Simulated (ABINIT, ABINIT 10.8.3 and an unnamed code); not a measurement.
# Excitons of AlGaN2 (P-4m2): kernels and approximations

Aim: the absorption spectrum of AlGaN2 (P-4m2) with electron-hole interaction, and what each part of the kernel does.

Method: LDA and many-body steps on it, plane waves, in ABINIT 10.8.3 and the unnamed code.

Report form: the programs' logs are mostly left out.

### 1. The starting structure

It takes space group P-4m2 (No. 115, tetragonal). The conventional cell has a = 3.141 Å, b = 3.141 Å, c = 4.424 Å, α = 90.00°, β = 90.00°, γ = 90.00°. Nearest to Al lie 4 N at 1.89 Å. Ga has 4 N at 1.95 Å nearest. Nearest to N lie 2 Al at 1.89 Å and 2 Ga at 1.95 Å. Farther neighbours and most contacts between anions are not listed.

As a file:

```cif
data_structure
_symmetry_space_group_name_H-M 'P 1'
_symmetry_Int_Tables_number 1
_cell_length_a 3.1409
_cell_length_b 3.1409
_cell_length_c 4.4238
_cell_angle_alpha 90.000
_cell_angle_beta 90.000
_cell_angle_gamma 90.000
_cell_volume 43.64
loop_
_atom_site_label
_atom_site_type_symbol
_atom_site_fract_x
_atom_site_fract_y
_atom_site_fract_z
_atom_site_occupancy
Al1 Al 0.50000 0.50000 0.50000 1
Ga2 Ga 0.00000 0.00000 0.00000 1
N3 N 0.50000 0.00000 0.73826 1
N4 N 0.00000 0.50000 0.26174 1
```

The cell and positions are those that the Materials Project relaxed with its own functionals (PBE, PBE+U or r2SCAN), kept fixed.

### 2. Empty states on the mesh, 4×4×2 mesh, 38 bands

This step: ABINIT 10.8.3; DFT, LDA, plane waves, norm-conserving pseudopotentials.

The sums over transitions need many empty states on a uniform mesh; this step solves for them.

Input file run.abi:

```
acell 3*1.0 Angstrom
rprim 
  3.140877048700 0.000000000000 0.000000000000
  0.000000000000 3.140877048700 0.000000000000
  0.000000000000 0.000000000000 4.423837940000
ntypat 3
znucl 13 31 7
natom 4
typat 1 2 3 3
xred 
  0.500000000000 0.500000000000 0.500000000000
  0.000000000000 0.000000000000 0.000000000000
  0.500000000000 0.000000000000 0.738264810000
  0.000000000000 0.500000000000 0.261735190000
pp_dirpath "pseudos"
pseudos "Al.upf, Ga.upf, N.upf"
ecut 36
ngkpt 4 4 2
nshiftk 1
shiftk 0 0 0
kptopt 1
chksymbreak 0
iscf -2
irdden 1
istwfk *1
nband 38
nbdbuf 4
tolwfr 1e-09
nstep 60
prtvol 0
indata_prefix "in"
outdata_prefix "out"
tmpdata_prefix "tmp"
```

Started as:

```bash
> OMP_NUM_THREADS=1 mpirun -n 4 abinit run.abi > log
```

Numbers from this step:

* gap: 2.882 eV
* k of the valence top: 0, 0, 0
* k of the conduction bottom: 0, 0, 0
* least direct gap: 2.882 eV
* k points computed: 12
* lowest point of the top converged band, above the valence top: 26.30 eV

On this mesh the gap is 2.882 eV.

The density comes from a self-consistent run that is not shown.

### 3. Screening, 4×4×2 mesh, 34 bands, screening to 98 eV

The RPA dielectric matrix is built and inverted for each q.

This step: RPA screening on LDA, plane waves, norm-conserving pseudopotentials.

run.abi: that of step 2 with these lines changed.

```diff
@@ -22,10 +22,11 @@
 chksymbreak 0
-iscf -2
-irdden 1
 istwfk *1
-nband 38
-nbdbuf 4
-tolwfr 1e-09
-nstep 60
-prtvol 0
+occopt 1
+irdwfk 1
+optdriver 3
+nband 34
+ecuteps 3.6
+inclvkb 2
+awtr 1
+symchi 1
 indata_prefix "in"
```

This step gave:

| Quantity | Value |
| --- | --- |
| ε∞ with local fields, on this mesh, along the program's q direction | 5.427 |
| the same without local fields | 5.854 |
| plasma frequency | 28.66 eV |
| plane waves in the screening matrix | 99 |

Local fields lower ε∞ by 7 %. On a Γ-centred mesh this coarse the value itself is usually too large, while a short band sum pulls it down.

### 4. Self-energy, 4×4×2 mesh, 34 bands, screening to 98 eV

The self-energy is evaluated for the states that the input lists, and the levels follow from it, in one-shot runs by the linearised quasiparticle equation.

This step: G0W0 on LDA, plane waves, norm-conserving pseudopotentials.

run.abi: that of step 3 with these lines changed.

```diff
@@ -25,8 +25,15 @@
 irdwfk 1
-optdriver 3
+optdriver 4
 nband 34
+gwcalctyp 0
+ecutsigx 36
+symsigma 1
+nkptgw 1
+kptgw 
+  0.0000000000 0.0000000000 0.0000000000
+bdgw 
+  12 15
 ecuteps 3.6
-inclvkb 2
-awtr 1
-symchi 1
+irdscr 1
+ppmodel 1
 indata_prefix "in"
```

Numbers from this step:

| Property | Result |
| --- | --- |
| G0W0 gap on the points computed | 3.869 eV |
| starting gap on the mesh | 2.882 eV |
| k of the valence top | 0, 0, 0 |
| k of the conduction bottom | 0, 0, 0 |
| least direct G0W0 gap on the computed points | 3.869 eV |

The gap on the mesh goes from 2.88 eV to 3.87 eV, a correction of +0.99 eV.

The gap opens by 0.987 eV; the next steps shift the empty bands rigidly by 0.987 eV.

### 5. Excitons

Light makes an electron and a hole together. The Bethe-Salpeter equation adds their screened attraction and their exchange, in a window of bands around the gap.

This step: Bethe-Salpeter equation on LDA with a scissors shift, plane waves, norm-conserving pseudopotentials.

run.abi: that of step 4 with these lines changed.

```diff
@@ -25,15 +25,17 @@
 irdwfk 1
-optdriver 4
-nband 34
-gwcalctyp 0
-ecutsigx 36
-symsigma 1
-nkptgw 1
-kptgw 
-  0.0000000000 0.0000000000 0.0000000000
-bdgw 
-  12 15
+optdriver 99
+bs_calctype 1
+mbpt_sciss 0.987 eV
+bs_loband 8
+nband 16
+bs_exchange_term 1
+bs_coulomb_term 11
+bs_coupling 0
+bs_algorithm 1
+bs_freq_mesh 0 10 0.1 eV
+zcut 0.15 eV
 ecuteps 3.6
+ecutwfn 18
+inclvkb 2
 irdscr 1
-ppmodel 1
 indata_prefix "in"
```

This step gave:

* direct gap of the transition levels: 3.869 eV
* transitions in the window: 576
* first strong exciton (over a fiftieth of the strongest listed): 3.266 eV
* lowest state: 3.266 eV
* binding of the lowest state below the direct gap: 0.6033 eV
* Coulomb term of one mesh cell: 0.6741 eV

The binding is 0.89 times the screened Coulomb term of one mesh cell (0.67 eV), so it is not shown settled.

The lowest state lies at 3.266 eV, 0.603 eV under the direct gap.

Lines within 3 meV are set at the lowest of them, and the highest group, which the list may cut short, is left out. Exciton lines, with heights relative to the strongest:

| position (eV) | lines merged | oscillator strength, relative |
| --- | --- | --- |
| 3.266 | 2 | 100 |
| 3.509 | 1 | 39 |
| 3.893 | 2 | 4.7 |
| 4.169 | 1 | 0.0 |
| 5.183 | 1 | 36 |
| 5.196 | 1 | 31 |
| 5.221 | 1 | 0.0 |
| 5.226 | 1 | 0.0 |
| 5.589 | 1 | 0.2 |
| 5.593 | 1 | 0.0 |
| 5.765 | 1 | 7.7 |
| 5.770 | 1 | 6.4 |
| 5.797 | 1 | 0.0 |

Mean over the three Cartesian directions of q; broadening 0.15 eV; transition window only. Limits: finite bands, cutoff and mesh; exchange with frozen shells missing; no spin-orbit coupling; coarse k mesh; exciton not shown settled in the k mesh. Table of ε₂ by photon energy; read off at these points:

| photon energy (eV) | BSE | no electron-hole interaction | Kohn-Sham, no shift |
| --- | --- | --- | --- |
| 0.00 | 0 | 0 | 0 |
| 0.30 | 0.0126 | 0.00713 | 0.0139 |
| 0.50 | 0.0215 | 0.0121 | 0.0237 |
| 0.80 | 0.0361 | 0.02 | 0.0405 |
| 1.10 | 0.0537 | 0.0289 | 0.0617 |
| 1.40 | 0.0764 | 0.0394 | 0.0913 |
| 1.60 | 0.0963 | 0.0477 | 0.120 |
| 1.90 | 0.139 | 0.0633 | 0.190 |
| 2.20 | 0.213 | 0.085 | 0.348 |
| 2.40 | 0.301 | 0.105 | 0.612 |
| 2.70 | 0.604 | 0.152 | 2.43 |
| 3.00 | 1.94 | 0.243 | 4.66 |
| 3.20 | 6.28 | 0.368 | 2.73 |
| 3.30 | 7.46 | 0.477 | 1.64 |
| 3.50 | 4.75 | 0.940 | 0.926 |
| 3.80 | 1.45 | 4.81 | 0.500 |
| 4.10 | 0.734 | 3.81 | 0.473 |
| 4.30 | 0.602 | 1.55 | 0.593 |
| 4.60 | 0.719 | 0.729 | 1.40 |
| 4.90 | 1.52 | 0.465 | 3.49 |
| 5.10 | 4.11 | 0.482 | 1.97 |
| 5.20 | 5.41 | 0.528 | 2.13 |
| 5.40 | 2.97 | 0.750 | 4.44 |
| 5.70 | 5.47 | 2.51 | 8.67 |
| 5.90 | 12.6 | 3.34 | 5.65 |
| 6.20 | 9.08 | 2.19 | 5.03 |
| 6.50 | 5.76 | 7.46 | 9.40 |
| 6.80 | 6.04 | 6.72 | 4.73 |
| 7.00 | 4.80 | 4.52 | 5.58 |
| 7.30 | 4.05 | 6.72 | 7.11 |
| 7.60 | 6.51 | 7.20 | 8.28 |
| 7.70 | 6.71 | 5.41 | 8.16 |
| 7.80 | 6.47 | 4.68 | 6.55 |
| 8.10 | 4.92 | 7.12 | 4.74 |
| 8.40 | 4.15 | 7.41 | 6.51 |
| 8.60 | 6.09 | 8.39 | 6.26 |
| 8.70 | 6.19 | 7.97 | 4.63 |
| 8.90 | 5.36 | 4.84 | 3.14 |
| 9.20 | 2.80 | 5.69 | 6.19 |
| 9.50 | 4.49 | 7.15 | 5.50 |
| 9.70 | 4.46 | 4.43 | 4.66 |
| 10.00 | 3.50 | 3.93 | 3.75 |

### 6. Triplet (no exchange term)

run.abi: that of step 5 with these lines changed.

```diff
@@ -28,5 +28,5 @@
 mbpt_sciss 0.987 eV
-bs_loband 8
-nband 16
-bs_exchange_term 1
+bs_loband 9
+nband 15
+bs_exchange_term 0
 bs_coulomb_term 11
@@ -34,3 +34,3 @@
 bs_algorithm 1
-bs_freq_mesh 0 10 0.1 eV
+bs_freq_mesh 0 8 0.05 eV
 zcut 0.15 eV
```

The lowest triplet lies at 3.218 eV; without spin-orbit coupling triplets are dark, so no spectrum is read.

### 7. Beyond Tamm-Dancoff

run.abi: that of step 6 with these lines changed.

```diff
@@ -30,5 +30,5 @@
 nband 15
-bs_exchange_term 0
+bs_exchange_term 1
 bs_coulomb_term 11
-bs_coupling 0
+bs_coupling 1
 bs_algorithm 1
```

Numbers from this step:

- direct gap of the transition levels: 3.869 eV
- transitions in the window: 320
- lowest state: 3.27 eV
- binding of the lowest state below the direct gap: 0.5990 eV
- Coulomb term of one mesh cell: 0.6741 eV

The binding is 0.89 times the screened Coulomb term of one mesh cell (0.67 eV), so it is not shown settled.

The lowest state lies at 3.270 eV, 0.599 eV under the direct gap.

The ε₂ has structure finer than the step of the table below, so its rows give means over 0.2 eV, whole bins alone (the curve runs from 0 to 7.95 eV). Peaks (eV: height): BSE 3.25: 7.13, 5.20: 4.97, 5.95: 11.8, 7.70: 5.91; no electron-hole interaction 3.90: 5.84, 5.85: 3.84, 6.60: 9.03, 7.45: 9.33; Kohn-Sham, no shift 2.90: 5.92, 4.85: 3.89, 5.65: 9.06, 6.50: 9.34, 7.65: 8.26.

Mean over the three Cartesian directions of q; broadening 0.15 eV; transition window only. Limits: finite bands, cutoff and mesh; exchange with frozen shells missing; no spin-orbit coupling; coarse k mesh; exciton not shown settled in the k mesh. ε₂ against photon energy; means over each step:

| photon energy (eV) | BSE | no electron-hole interaction | Kohn-Sham, no shift |
| --- | --- | --- | --- |
| 0.2 | 0.00756 | 0.00445 | 0.00877 |
| 0.4 | 0.0154 | 0.00898 | 0.0179 |
| 0.6 | 0.0237 | 0.0137 | 0.0278 |
| 0.8 | 0.0328 | 0.0187 | 0.0388 |
| 1.0 | 0.0431 | 0.0242 | 0.0519 |
| 1.2 | 0.0552 | 0.0302 | 0.0678 |
| 1.4 | 0.0699 | 0.0371 | 0.0884 |
| 1.6 | 0.0884 | 0.0451 | 0.117 |
| 1.8 | 0.113 | 0.0546 | 0.158 |
| 2.0 | 0.147 | 0.0664 | 0.225 |
| 2.2 | 0.199 | 0.0813 | 0.349 |
| 2.4 | 0.284 | 0.101 | 0.626 |
| 2.6 | 0.443 | 0.129 | 1.48 |
| 2.8 | 0.810 | 0.171 | 4.39 |
| 3.0 | 1.98 | 0.240 | 4.78 |
| 3.2 | 5.71 | 0.369 | 2.74 |
| 3.4 | 5.57 | 0.663 | 1.18 |
| 3.6 | 3.15 | 1.60 | 0.741 |
| 3.8 | 1.42 | 4.61 | 0.497 |
| 4.0 | 0.886 | 4.66 | 0.447 |
| 4.2 | 0.598 | 2.61 | 0.508 |
| 4.4 | 0.556 | 1.14 | 0.725 |
| 4.6 | 0.659 | 0.724 | 1.47 |
| 4.8 | 1.01 | 0.494 | 3.38 |
| 5.0 | 2.29 | 0.452 | 2.50 |
| 5.2 | 4.45 | 0.520 | 2.21 |
| 5.4 | 2.90 | 0.754 | 4.62 |
| 5.6 | 3.44 | 1.57 | 8.54 |
| 5.8 | 8.09 | 3.44 | 6.99 |
| 6.0 | 11.1 | 2.41 | 4.70 |
| 6.2 | 8.28 | 2.27 | 5.10 |
| 6.4 | 5.49 | 4.90 | 8.27 |
| 6.6 | 5.68 | 8.62 | 7.46 |
| 6.8 | 5.52 | 6.80 | 4.79 |
| 7.0 | 4.50 | 4.62 | 5.59 |
| 7.2 | 3.84 | 5.25 | 6.97 |
| 7.4 | 4.57 | 8.45 | 7.20 |
| 7.6 | 5.84 | 7.21 | 7.88 |
| 7.8 | 5.57 | 4.74 | 6.17 |

### 8. Dielectric constant by perturbation theory

This step: unnamed code; DFT, LDA, linear response to an electric field, plane waves, PAW.

The response to a uniform field gives ε∞, a yardstick for the screening that GW builds on its mesh.

Input file input.yaml:

```yaml
crystal:
  lattice:
    - [3.1408770487, 0.0, 0.0]
    - [0.0, 3.1408770487, 0.0]
    - [0.0, 0.0, 4.42383794]
  atoms:
    - { symbol: Al, position: [0.5, 0.5, 0.5] }
    - { symbol: Ga, position: [0.0, 0.0, 0.0] }
    - { symbol: "N", position: [0.5, 0.0, 0.73826481] }
    - { symbol: "N", position: [0.0, 0.5, 0.26173519] }
kpoints:
  mp_grid: { grid: [8, 8, 6] }
hamiltonian:
  xc: lda
scf:
  occupations: { method: fixed }
dielectric: {}
```

Started as:

```bash
> dft run input.yaml --threads 4 --pin off --max-ram 5529MiB --backend cpu --events-out ev --progress --plain --runs-dir out
```

Elapsed: 29 s, on 4 threads; peak memory 0.75 GiB; 1.8 min of CPU time.

The field response gives a mean ε∞ of 5.16, which the model screening below takes as its input.

### 9. Model screening

This step: ABINIT 10.8.3; Bethe-Salpeter equation on LDA with a scissors shift, plane waves, norm-conserving pseudopotentials.

run.abi: that of step 7 with these lines changed.

```diff
@@ -28,9 +28,9 @@
 mbpt_sciss 0.987 eV
-bs_loband 9
-nband 15
+bs_loband 8
+nband 16
 bs_exchange_term 1
-bs_coulomb_term 11
-bs_coupling 1
-bs_algorithm 1
-bs_freq_mesh 0 8 0.05 eV
+bs_coulomb_term 21
+bs_coupling 0
+bs_algorithm 2
+bs_freq_mesh 0 10 0.1 eV
 zcut 0.15 eV
@@ -39,3 +39,6 @@
 inclvkb 2
-irdscr 1
+mdf_epsinf 5.16
+irdden 1
+bs_haydock_niter 300
+bs_haydock_tol -0.02 0
 indata_prefix "in"
```

Started as:

```bash
> OMP_NUM_THREADS=1 mpirun -n 4 abinit run.abi > log
```

This step gave:

| Item | Value |
| --- | --- |
| direct gap of the transition levels | 3.869 eV |
| transitions in the window | 576 |
| Coulomb term of one mesh cell | 0.7087 eV |

Mean over the three Cartesian directions of q; broadening 0.15 eV; transition window only. Limits: finite bands, cutoff and mesh; exchange with frozen shells missing; no spin-orbit coupling; coarse k mesh; exciton not shown settled in the k mesh. ε₂ against photon energy; read off at these points:

| photon energy (eV) | BSE | no electron-hole interaction | Kohn-Sham, no shift |
| --- | --- | --- | --- |
| 0.00 | 0 | 0 | 0 |
| 0.30 | 0.0129 | 0.00713 | 0.0139 |
| 0.50 | 0.0220 | 0.0121 | 0.0237 |
| 0.80 | 0.0371 | 0.02 | 0.0405 |
| 1.10 | 0.0552 | 0.0289 | 0.0617 |
| 1.40 | 0.0789 | 0.0394 | 0.0913 |
| 1.60 | 0.0998 | 0.0477 | 0.120 |
| 1.90 | 0.145 | 0.0633 | 0.190 |
| 2.20 | 0.225 | 0.085 | 0.348 |
| 2.40 | 0.323 | 0.105 | 0.612 |
| 2.70 | 0.676 | 0.152 | 2.43 |
| 3.00 | 2.39 | 0.243 | 4.66 |
| 3.20 | 7.28 | 0.368 | 2.73 |
| 3.50 | 4.28 | 0.940 | 0.926 |
| 3.80 | 1.33 | 4.81 | 0.500 |
| 4.10 | 0.690 | 3.81 | 0.473 |
| 4.30 | 0.596 | 1.55 | 0.593 |
| 4.60 | 0.757 | 0.729 | 1.40 |
| 4.90 | 1.76 | 0.465 | 3.49 |
| 5.10 | 4.88 | 0.482 | 1.97 |
| 5.20 | 5.19 | 0.528 | 2.13 |
| 5.40 | 2.83 | 0.750 | 4.44 |
| 5.70 | 6.35 | 2.51 | 8.67 |
| 5.90 | 13.0 | 3.34 | 5.65 |
| 6.20 | 8.18 | 2.19 | 5.03 |
| 6.50 | 5.98 | 7.46 | 9.40 |
| 6.80 | 5.87 | 6.72 | 4.73 |
| 7.00 | 4.50 | 4.52 | 5.58 |
| 7.30 | 4.12 | 6.72 | 7.11 |
| 7.60 | 6.54 | 7.20 | 8.28 |
| 7.70 | 6.62 | 5.41 | 8.16 |
| 7.80 | 6.06 | 4.68 | 6.55 |
| 8.10 | 4.51 | 7.12 | 4.74 |
| 8.40 | 4.19 | 7.41 | 6.51 |
| 8.60 | 6.12 | 8.39 | 6.26 |
| 8.70 | 6.19 | 7.97 | 4.63 |
| 8.90 | 5.38 | 4.84 | 3.14 |
| 9.20 | 2.75 | 5.69 | 6.19 |
| 9.50 | 4.75 | 7.15 | 5.50 |
| 9.70 | 4.47 | 4.43 | 4.66 |
| 10.00 | 3.58 | 3.93 | 3.75 |

### 10. Empty states on the mesh, 4×4×4 mesh, 29 bands

This step: DFT, LDA, plane waves, norm-conserving pseudopotentials.

Input file run.abi:

```
acell 3*1.0 Angstrom
rprim 
  3.140877048700 0.000000000000 0.000000000000
  0.000000000000 3.140877048700 0.000000000000
  0.000000000000 0.000000000000 4.423837940000
ntypat 3
znucl 13 31 7
natom 4
typat 1 2 3 3
xred 
  0.500000000000 0.500000000000 0.500000000000
  0.000000000000 0.000000000000 0.000000000000
  0.500000000000 0.000000000000 0.738264810000
  0.000000000000 0.500000000000 0.261735190000
pp_dirpath "pseudos"
pseudos "Al.upf, Ga.upf, N.upf"
ecut 36
ngkpt 4 4 4
nshiftk 1
shiftk 0.11 0.21 0.31
kptopt 3
chksymbreak 0
iscf -2
irdden 1
istwfk *1
nband 29
nbdbuf 4
tolwfr 1e-09
nstep 60
prtvol 0
indata_prefix "in"
outdata_prefix "out"
tmpdata_prefix "tmp"
```

This step gave:

```yaml
gap: 3.268 eV
k_of_the_valence_top: 0.0275, 0.0525, 0.0775
k_of_the_conduction_bottom: 0.0275, 0.0525, 0.0775
least_direct_gap: 3.268 eV
k_points_computed: 64
lowest_point_of_the_top_converged_band_above_the_valence_top: 17.23 eV
```

On this mesh the gap is 3.268 eV.

### 11. Denser, shifted k mesh (4×4×4)

This step: Bethe-Salpeter equation on LDA with a scissors shift, plane waves, norm-conserving pseudopotentials.

run.abi: that of step 10 with these lines changed.

```diff
@@ -22,10 +22,23 @@
 chksymbreak 0
-iscf -2
+istwfk *1
+occopt 1
+irdwfk 1
+optdriver 99
+bs_calctype 1
+mbpt_sciss 0.987 eV
+bs_loband 8
+nband 16
+bs_exchange_term 1
+bs_coulomb_term 21
+bs_coupling 0
+bs_algorithm 2
+bs_freq_mesh 0 10 0.1 eV
+zcut 0.15 eV
+ecuteps 3
+ecutwfn 18
+inclvkb 2
+mdf_epsinf 5.16
 irdden 1
-istwfk *1
-nband 29
-nbdbuf 4
-tolwfr 1e-09
-nstep 60
-prtvol 0
+bs_haydock_niter 300
+bs_haydock_tol -0.02 0
 indata_prefix "in"
```

Numbers from this step:

```
direct gap of the transition levels : 4.255 eV
transitions in the window           : 1152
Coulomb term of one mesh cell       : 0.5625 eV
```

(Continued in part 2 of 2.)

[Paths, hosts, dates, memory and timing lines, banners, echoed tables and standing remarks are left out of the program output.]

[Logs are printed without paths, hosts, clocks, repeated set-up lines and the standing remarks that a program may print on its own settings, such as how far it seeks lower states.]

[Runs of the session that timed out or met a known fault of the program may be left out.]

[Hosts, paths, dates, database ids (printed as entryN), source tags and the programs' standing remarks are cut or masked in the printed files.]

[G0W0 gaps are taken among the corrected bands and points alone; a level outside them can change the order at an edge.]

[Where the unnamed code stands beside ABINIT at settings called matched, ABINIT's density can come from a denser mesh and the files from another edition; pairs whose starting gaps differed by over 0.03 eV were left out, so agreement reads better than it is.]
